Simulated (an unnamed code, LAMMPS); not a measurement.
# Relaxing amorphous ZrO2 at 4.89 g/cm^3 (84 atoms)

Wanted: the relaxed structure of amorphous ZrO2 at 4.89 g/cm^3 (84 atoms) and its electronic structure.

Method: Kohn-Sham DFT, PBE, PAW (set soft_2), plane waves, in the unnamed code.

## Step 1: The starting structure

The cell holds 84 atoms: 28 Zr and 56 O. Its edges and angles: a = 10.544 Å, b = 10.544 Å, c = 10.544 Å, α = 90.0°, β = 90.0°, γ = 90.0°. 84 atoms (28 Zr, 56 O) placed at random at 4.89 g/cm³, melted at 5000 K for 10 ps at fixed volume with the Morse and Coulomb pair potential with partial charges (Pedone, Malavasi, Menziani, Cormack and Segre, J. Phys. Chem. B 110, 11780 (2006)). Quenched from 5000 K to 300 K at 50 K/ps and fixed volume, held 5 ps, then minimised at fixed cell. The density is one point of a scan and needn't be that of the real material.

Limits known from the start: The quench rate of 50 K/ps is many orders above laboratory rates, so the cell is likely richer in defects and strain than a real sample. The network of bonds at the start is that of the classical potential that made the cell. Only the Γ point is sampled in the main run, in a cell whose shortest periodic width is 11 Å.

## Step 2: How the cell was made

A classical potential supplies the starting structure, since it reaches far longer times than DFT.

This step: classical MD, Morse and Coulomb pair potential with partial charges (Pedone, Malavasi, Menziani, Cormack and Segre, J. Phys. Chem. B 110, 11780 (2006)) (LAMMPS 22 Jul 2025 - Update 4).

The input, in.lmp:

```
# melt-quench of Zr28O56
units metal
atom_style charge
boundary p p p
region box block 0 10.5436 0 10.5436 0 10.5436
create_box 2 box
mass 1 91.2240   # Zr
mass 2 15.9990   # O
create_atoms 1 random 28 35088 NULL overlap 1.5 maxtry 2000
create_atoms 2 random 56 35095 NULL overlap 1.5 maxtry 2000
pair_style hybrid/overlay pedone 5.5 coul/long 8.0
pair_coeff * * coul/long
pair_coeff 1 2 pedone 0.206237 2.479675 2.436997 1   # Zr-O
pair_coeff 2 2 pedone 0.042395 1.379316 3.618701 22   # O-O
set type 1 charge 2.4
set type 2 charge -1.2
kspace_style pppm 1.0e-4
neigh_modify delay 0 every 1 check yes
thermo_style custom step time temp pe press density
thermo_modify norm yes
timestep 0.002
thermo 100
min_style cg
minimize 1e-4 1e-4 200 2000
reset_timestep 0
velocity all create 5000 35089 mom yes dist gaussian
fix lim all nve/limit 0.05
fix lan all langevin 5000 5000 0.2 35090 zero yes
thermo 500
run 1000 post no
unfix lim
unfix lan
thermo 833
fix md all nvt temp 5000 5000 0.2
run 5000 post no
unfix md
thermo 4700
fix md all nvt temp 5000 300 0.2
run 47000 post no
unfix md
thermo 1250
fix md all nvt temp 300 300 0.2
run 2500 post no
unfix md
thermo 100
min_style cg
minimize 0 1e-3 2000 20000
write_dump all custom glass.dump id type xs ys zs modify sort id
```

Started as:

```
$ lmp -in in.lmp -log none -nocite
```

Numbers of over 12 decimals in the logs are rounded to 6 here.

Output:

```text
LAMMPS (22 Jul 2025 - Update 4)
Created orthogonal box = (0 0 0) to (10.5436 10.5436 10.5436)
Created 28 atoms
Created 56 atoms
PPPM initialization ...
  G vector (1/distance) = 0.38547098
  grid = 12 12 12
  estimated relative force accuracy = 5.7153972e-05
   Step          Time           Temp          PotEng         Press         Density
         0   0              0              0.32426365     1461021        4.8879705
        80   0.16           0             -15.002855     -21818.716      4.8879705
Minimization stats:
  Stopping criterion = energy tolerance
  Energy initial, next-to-last, final =
     0.324263646584562  -15.0014262688224    -15.00285465855
  Force two-norm initial, final = 350.47711 2.3533257
  Iterations, force evaluations = 80 98
   Step          Time           Temp          PotEng         Press         Density
[... 12 lines left out ...]
[... 1 line left out ...]
   Step          Time           Temp          PotEng         Press         Density
[... 12 lines left out ...]
   Step          Time           Temp          PotEng         Press         Density
[... 2 lines left out ...]
     55000   110            295.37337     -15.170874     -75681.442      4.8879705
     55500   111            280.49782     -15.168475     -65926.947      4.8879705
   Step          Time           Temp          PotEng         Press         Density
     55500   111            280.49782     -15.168475     -65926.947      4.8879705
     55514   111.028        280.49782     -15.209517     -75566.35       4.8879705
Minimization stats:
  Stopping criterion = linesearch alpha is zero
  Energy initial, next-to-last, final =
     -15.1684750890561  -15.2095166143145  -15.2095166143145
  Force two-norm initial, final = 12.852838 0.36261148
  Iterations, force evaluations = 14 61
```

## Step 3: Single point at the start

A single point comes first, to see the forces before anything moves.

The input, input.yaml:

```yaml
crystal:
  lattice:
    - [10.5436, 0.0, 0.0]
    - [0.0, 10.5436, 0.0]
    - [0.0, 0.0, 10.5436]
  atoms:
    - { symbol: Zr, position: [0.93253, 0.55881, 0.7418] }
    - { symbol: Zr, position: [0.2713, 0.75092, 0.27662] }
    - { symbol: Zr, position: [0.39621, 0.89206, 0.92032] }
    - { symbol: Zr, position: [0.72836, 0.74673, 0.99089] }
    - { symbol: Zr, position: [0.40452, 0.9523, 0.53409] }
    - { symbol: Zr, position: [0.41141, 0.25152, 0.35211] }
    - { symbol: Zr, position: [0.42258, 0.19857, 0.04818] }
    - { symbol: Zr, position: [0.2826, 0.44556, 0.8251] }
    - { symbol: Zr, position: [0.49952, 0.53869, 0.12337] }
    - { symbol: Zr, position: [0.89889, 0.9054, 0.71097] }
    - { symbol: Zr, position: [0.59779, 0.68672, 0.70565] }
    - { symbol: Zr, position: [0.5722, 0.91968, 0.22033] }
    - { symbol: Zr, position: [0.7711, 0.7428, 0.46467] }
    - { symbol: Zr, position: [0.87771, 0.02695, 0.044] }
    - { symbol: Zr, position: [0.09209, 0.72638, 0.96489] }
    - { symbol: Zr, position: [0.05086, 0.99848, 0.45502] }
    - { symbol: Zr, position: [0.91348, 0.22496, 0.72214] }
    - { symbol: Zr, position: [0.76449, 0.32347, 0.98872] }
    - { symbol: Zr, position: [0.96076, 0.55771, 0.19535] }
    - { symbol: Zr, position: [0.53882, 0.18911, 0.72805] }
    - { symbol: Zr, position: [0.21214, 0.72238, 0.65345] }
    - { symbol: Zr, position: [0.18297, 0.01097, 0.13494] }
    - { symbol: Zr, position: [0.71666, 0.41224, 0.54409] }
    - { symbol: Zr, position: [0.41312, 0.54409, 0.48195] }
    - { symbol: Zr, position: [0.92479, 0.24588, 0.26983] }
    - { symbol: Zr, position: [0.22705, 0.14847, 0.78885] }
    - { symbol: Zr, position: [0.09954, 0.38191, 0.51094] }
    - { symbol: Zr, position: [0.7208, 0.08529, 0.44368] }
    - { symbol: O, position: [0.56949, 0.06548, 0.57431] }
    - { symbol: O, position: [0.90412, 0.38675, 0.12111] }
    - { symbol: O, position: [0.14988, 0.91448, 0.30433] }
    - { symbol: O, position: [0.2659, 0.04775, 0.95867] }
    - { symbol: O, position: [0.46241, 0.3459, 0.17577] }
    - { symbol: O, position: [0.94462, 0.84272, 0.52035] }
    - { symbol: O, position: [0.72598, 0.82805, 0.64247] }
    - { symbol: O, position: [0.40402, 0.0399, 0.76723] }
    - { symbol: O, position: [0.58512, 0.65151, 0.49578] }
    - { symbol: O, position: [0.7736, 0.2755, 0.40259] }
    - { symbol: O, position: [0.20204, 0.9159, 0.57576] }
    - { symbol: O, position: [0.76453, 0.64563, 0.82193] }
    - { symbol: O, position: [0.0161, 0.42517, 0.33383] }
    - { symbol: O, position: [0.11694, 0.29242, 0.70411] }
    - { symbol: O, position: [0.13023, 0.65781, 0.16208] }
    - { symbol: O, position: [0.84976, 0.15978, 0.89735] }
    - { symbol: O, position: [0.86552, 0.06843, 0.59579] }
    - { symbol: O, position: [0.59044, 0.48987, 0.68188] }
    - { symbol: O, position: [0.42911, 0.79424, 0.64759] }
    - { symbol: O, position: [0.91101, 0.66922, 0.03678] }
    - { symbol: O, position: [0.26475, 0.68658, 0.46316] }
    - { symbol: O, position: [0.02831, 0.13201, 0.13871] }
    - { symbol: O, position: [0.27593, 0.28439, 0.94166] }
    - { symbol: O, position: [0.0128, 0.7507, 0.76676] }
    - { symbol: O, position: [0.41642, 0.87806, 0.34516] }
    - { symbol: O, position: [0.89201, 0.0546, 0.3422] }
    - { symbol: O, position: [0.74445, 0.90402, 0.12003] }
    - { symbol: O, position: [0.91539, 0.3723, 0.59045] }
    - { symbol: O, position: [0.6684, 0.48593, 0.04557] }
    - { symbol: O, position: [0.57241, 0.23881, 0.92007] }
    - { symbol: O, position: [0.81148, 0.58777, 0.58056] }
    - { symbol: O, position: [0.55931, 0.10877, 0.31458] }
    - { symbol: O, position: [0.49525, 0.00971, 0.0548] }
    - { symbol: O, position: [0.83447, 0.646, 0.31013] }
    - { symbol: O, position: [0.37022, 0.28641, 0.72847] }
    - { symbol: O, position: [0.33796, 0.12803, 0.48646] }
    - { symbol: O, position: [0.3328, 0.55821, 0.67138] }
    - { symbol: O, position: [0.68256, 0.89775, 0.3848] }
    - { symbol: O, position: [0.08876, 0.55826, 0.61287] }
    - { symbol: O, position: [0.39939, 0.59494, 0.28098] }
    - { symbol: O, position: [0.044, 0.90678, 0.0352] }
    - { symbol: O, position: [0.71129, 0.25509, 0.66993] }
    - { symbol: O, position: [0.82403, 0.90152, 0.89134] }
    - { symbol: O, position: [0.57317, 0.72795, 0.12975] }
    - { symbol: O, position: [0.53506, 0.3816, 0.45199] }
    - { symbol: O, position: [0.2469, 0.78398, 0.84614] }
    - { symbol: O, position: [0.30116, 0.84374, 0.10019] }
    - { symbol: O, position: [0.77752, 0.18007, 0.13219] }
    - { symbol: O, position: [0.31088, 0.1462, 0.20461] }
    - { symbol: O, position: [0.04743, 0.05736, 0.75556] }
    - { symbol: O, position: [0.11481, 0.5482, 0.87169] }
    - { symbol: O, position: [0.28488, 0.39313, 0.43839] }
    - { symbol: O, position: [0.55714, 0.78445, 0.87905] }
    - { symbol: O, position: [0.06445, 0.19652, 0.43673] }
    - { symbol: O, position: [0.87568, 0.3939, 0.83586] }
    - { symbol: O, position: [0.38841, 0.53394, 0.96438] }
kpoints:
  mp_grid: { grid: [1, 1, 1] }
hamiltonian:
  xc: pbe
scf:
  occupations: { method: fermi_dirac, width: 0.025 }
output:
  forces: true
```

Started as:

```
$ dft run input.yaml --threads 4 --pin off --max-ram 8192MiB --backend cpu --events-out ev --progress --plain --runs-dir out
```

Output:

```text
Engine: dft, aarch64-unknown-linux-gnu
Pseudopotentials: kind: paw
Pseudopotential: Zr, paw, valence charge 12, recommended cutoff 420 eV (normal), Zr.paw
Pseudopotential: O, paw, valence charge 6, recommended cutoff 420 eV (normal), O.paw
[... 5 lines on functional and potentials left out ...]
Crystal: 84 atoms, lattice volume = 1172.106 Å³
Basis set: ecut = 420 eV, 22983 PW (Γ), exchange–correlation on 144×144×144 points (8 copies of the dense FFT grid, shifted against one another)
Bands: 420, of which v1, the nominal top of the filled ones, is band 336 counted from 1 (335 counted from 0)
Symmetry: 1 space group operations
Space group: P1 (ITA 1), of the structure as read, at distance tolerance 1.1e-4 Å
k-points: 1
[... 5 lines on functional and potentials left out ...]
Initial density: superposition of atomic densities (neutral atoms: chi_scale 0, normalization atom), corrected by the library's trained network
Initial wavefunctions: pseudopotential atomic-orbital guess
Functional: x = pbe(κ = 0.804, μ = 0.219515), c = pbe(β = 0.066725)
SCF iter   1: F=—  HF=-149057.349227 eV  |F-HF|=—  |Δ(HF+E_count)|=         —  Δρ=4.21e-3  dr2=1.74e-1  ethr=1.77e-3  ⟨swp⟩=5.0  Hψ=1549  notcnv=0  defer=46
preconditioner: auto → Resta (q_TF=auto, 2.487 Å⁻¹)  ε∞=3.8  [insulator: Δε(μ)=2.849 eV  Ē_g=16.023 eV  σ=0.025 eV  W_gap=1.00  n_scr=304 (ndim 8)  ℏωp=26.9 eV  f_vac=0.083  D(μ)=0.00/eV (n_scr^D=0)  ε∞_Penn≈3.8]
SCF iter   2: F=—  HF=-149057.329093 eV  |F-HF|=—  |Δ(HF+E_count)|=   2.01e-2  Δρ=2.22e-3  dr2=2.86e-2  ethr=2.59e-5  ⟨swp⟩=2.0  Hψ=826  notcnv=0  defer=77
SCF iter   3: F=—  HF=-149057.331513 eV  |F-HF|=—  |Δ(HF+E_count)|=   2.42e-3  Δρ=1.02e-3  dr2=7.83e-3  ethr=4.25e-6  ⟨swp⟩=2.0  Hψ=554  notcnv=0  defer=46
automatic band count: iteration 3 solves 389 bands in place of 420: the levels show a gap, and the empty bands left out lie too high to hold charge; the band table lists the bands solved (type scf.n_extra_bands for more)
SCF iter   4: F=—  HF=-149057.334100 eV  |F-HF|=—  |Δ(HF+E_count)|=   2.59e-3  Δρ=2.53e-4  dr2=6.25e-4  ethr=1.16e-6  ⟨swp⟩=2.0  Hψ=513  notcnv=0  defer=46
SCF iter   5: F=—  HF=-149057.334557 eV  |F-HF|=—  |Δ(HF+E_count)|=   4.57e-4  Δρ=1.77e-4  dr2=3.54e-4  ethr=9.31e-8  ⟨swp⟩=3.0  Hψ=520  notcnv=0  defer=46
SCF iter   6: F=—  HF=-149057.334594 eV  |F-HF|=—  |Δ(HF+E_count)|=   3.71e-5  Δρ=4.99e-5  dr2=2.71e-5  ethr=5.26e-8  ⟨swp⟩=3.0  Hψ=515  notcnv=0  defer=46
SCF iter   7: F=—  HF=-149057.337178 eV  |F-HF|=—  |Δ(HF+E_count)|=   2.58e-3  Δρ=3.03e-5  dr2=1.05e-5  ethr=4.04e-9  ⟨swp⟩=2.0  Hψ=615  notcnv=0  defer=46
SCF iter   8: F=—  HF=-149057.337180 eV  |F-HF|=—  |Δ(HF+E_count)|=   1.62e-6  Δρ=9.66e-6  dr2=1.17e-6  ethr=1.56e-9  ⟨swp⟩=2.0  Hψ=567  notcnv=0  defer=46
SCF iter   9: F=—  HF=-149057.337181 eV  |F-HF|=—  |Δ(HF+E_count)|=   1.45e-6  Δρ=3.55e-6  dr2=2.02e-7  ethr=1.74e-10  ⟨swp⟩=2.0  Hψ=515  notcnv=0  defer=46
SCF iter  10: F=—  HF=-149057.337182 eV  |F-HF|=—  |Δ(HF+E_count)|=   2.35e-7  Δρ=3.94e-6  dr2=1.75e-7  ethr=1.49e-11  ⟨swp⟩=4.0  Hψ=1233  notcnv=0
SCF iter  11: F=-149057.337182 eV  HF=-149057.337182 eV  |F-HF|=5.85e-9  |Δ(HF+E_count)|=   7.86e-9  Δρ=7.91e-7  dr2=6.54e-9  ethr=1.49e-11  ⟨swp⟩=2.0  Hψ=992  notcnv=0
SCF 1 converged in 11 iterations: F = -149057.337182 eV  dr2 = 6.54e-9
  greatest PAW one-centre occupation: 0.995 electrons in one spin orbital (limit 2), on the Zr atom at site 18 (counted from 0), in its partial waves of l = 0
SCF converged after 11 iterations
Free energy (F): -149057.337182 eV
Harris-Foulkes:  -149057.337182 eV  (|F-HF|=5.85e-9)
Internal energy: -149057.337182 eV  (E = F + TS)
E sigma→0 (E₀):  -149057.337182 eV
Fermi energy:    9.830993 eV
--- Per-component energies (eV) ---
  E_band       = -4244.292886
  E_kinetic    = 19091.687690
  E_local      = -45025.267607  (includes V_loc(G=0)·N_el)
  E_nonlocal   = 4800.554680
  E_hartree    = 15858.872467
  E_xc         = -8680.213943
  E_vxc        = -10642.725131  (∫ρ·V_xc dr)
  E_paw        = -91516.615500  (= ΣΔE_a)
  E_vpaw       = -4186.422914  (= ΣTr[D̂ρ^β])
  E_aug_tail   = 0.138189  (compensation charges beyond the density's cutoff)
  E_ewald      = -43586.493159
  E_smearing   = -0.000000  (= −TS)
  E_closure    = -0.000000  (closes the sum)
  Σ components = -149057.337182   (vs F -149057.337182, Δ=0.00e0)
--- Forces (eV/Å), atoms counted from 1 ---
  atom   1  Zr    -0.43281536    -0.68244414    -0.22382361
  atom   2  Zr     0.30057096    -0.51561904     0.33655909
  atom   3  Zr     0.06788984    -0.38381105    -0.30555326
  atom   4  Zr    -0.02192112    -0.18825944    -0.29012280
  atom   5  Zr    -0.25526123     0.40175405    -0.72484439
  atom   6  Zr    -0.16509870    -1.01874509     1.30400916
  atom   7  Zr    -0.55384560     0.35640200    -0.19546803
  atom   8  Zr     0.27531439     1.25482470     1.50293358
  atom   9  Zr    -0.06163402    -0.33631493    -2.12796340
  atom  10  Zr    -0.60276322     0.04545853     0.35748510
  atom  11  Zr     0.64880803    -0.99874649    -0.38654333
  atom  12  Zr    -0.23867722     0.12053385     0.04810497
  atom  13  Zr     0.26154880    -0.56332604    -0.64526417
  atom  14  Zr    -0.50364664     0.38716199    -0.36991066
[...]
atom  83  O     -0.11094193     0.24785181     0.32716832
  atom  84  O     -0.01109170    -0.47469291     0.10193722
  max |Σ_I F_I| component: 5.54e-5 eV/Å
```

Wall time 22 s (4 threads of Arm Neoverse V1, shared host); peak memory 1.6 GiB; 75 s of CPU time.

Read from the output:

- free energy: -149057.3372 eV
- free energy per atom: -1774.4921 eV/atom
- SCF cycles: 11
- r.m.s. force component: 0.405 eV/Å
- longest force: 2.155 eV/Å
- Fermi energy: 9.831 eV

The r.m.s. force component of 0.40 eV/Å sets the starting point.

Neighbours are counted within 2.82 Å (O-Zr).

Length of the force by element and coordination:

```tsv
element	coordination	atoms	mean length of the force (eV/Å)	spread	least	most
O	all	56	0.411	0.181	0.106	1.07
O	2	5	0.556	0.224	0.362	0.991
O	3	44	0.399	0.176	0.106	1.07
O	4	7	0.379	0.123	0.202	0.590
Zr	all	28	0.913	0.490	0.272	2.16
Zr	5	3	1.69	0.328	1.43	2.16
Zr	6	20	0.834	0.425	0.272	1.98
Zr	7	5	0.761	0.379	0.314	1.25
```

(Part 1 of 4 ends here.)

[Logs are printed without paths, hosts, clocks, repeated set-up lines and the standing remarks that a program may print on its own settings, such as how far it seeks lower states.]

[Hosts, paths, dates, database ids (printed as entryN), source tags and the programs' standing remarks are cut or masked in the printed files.]
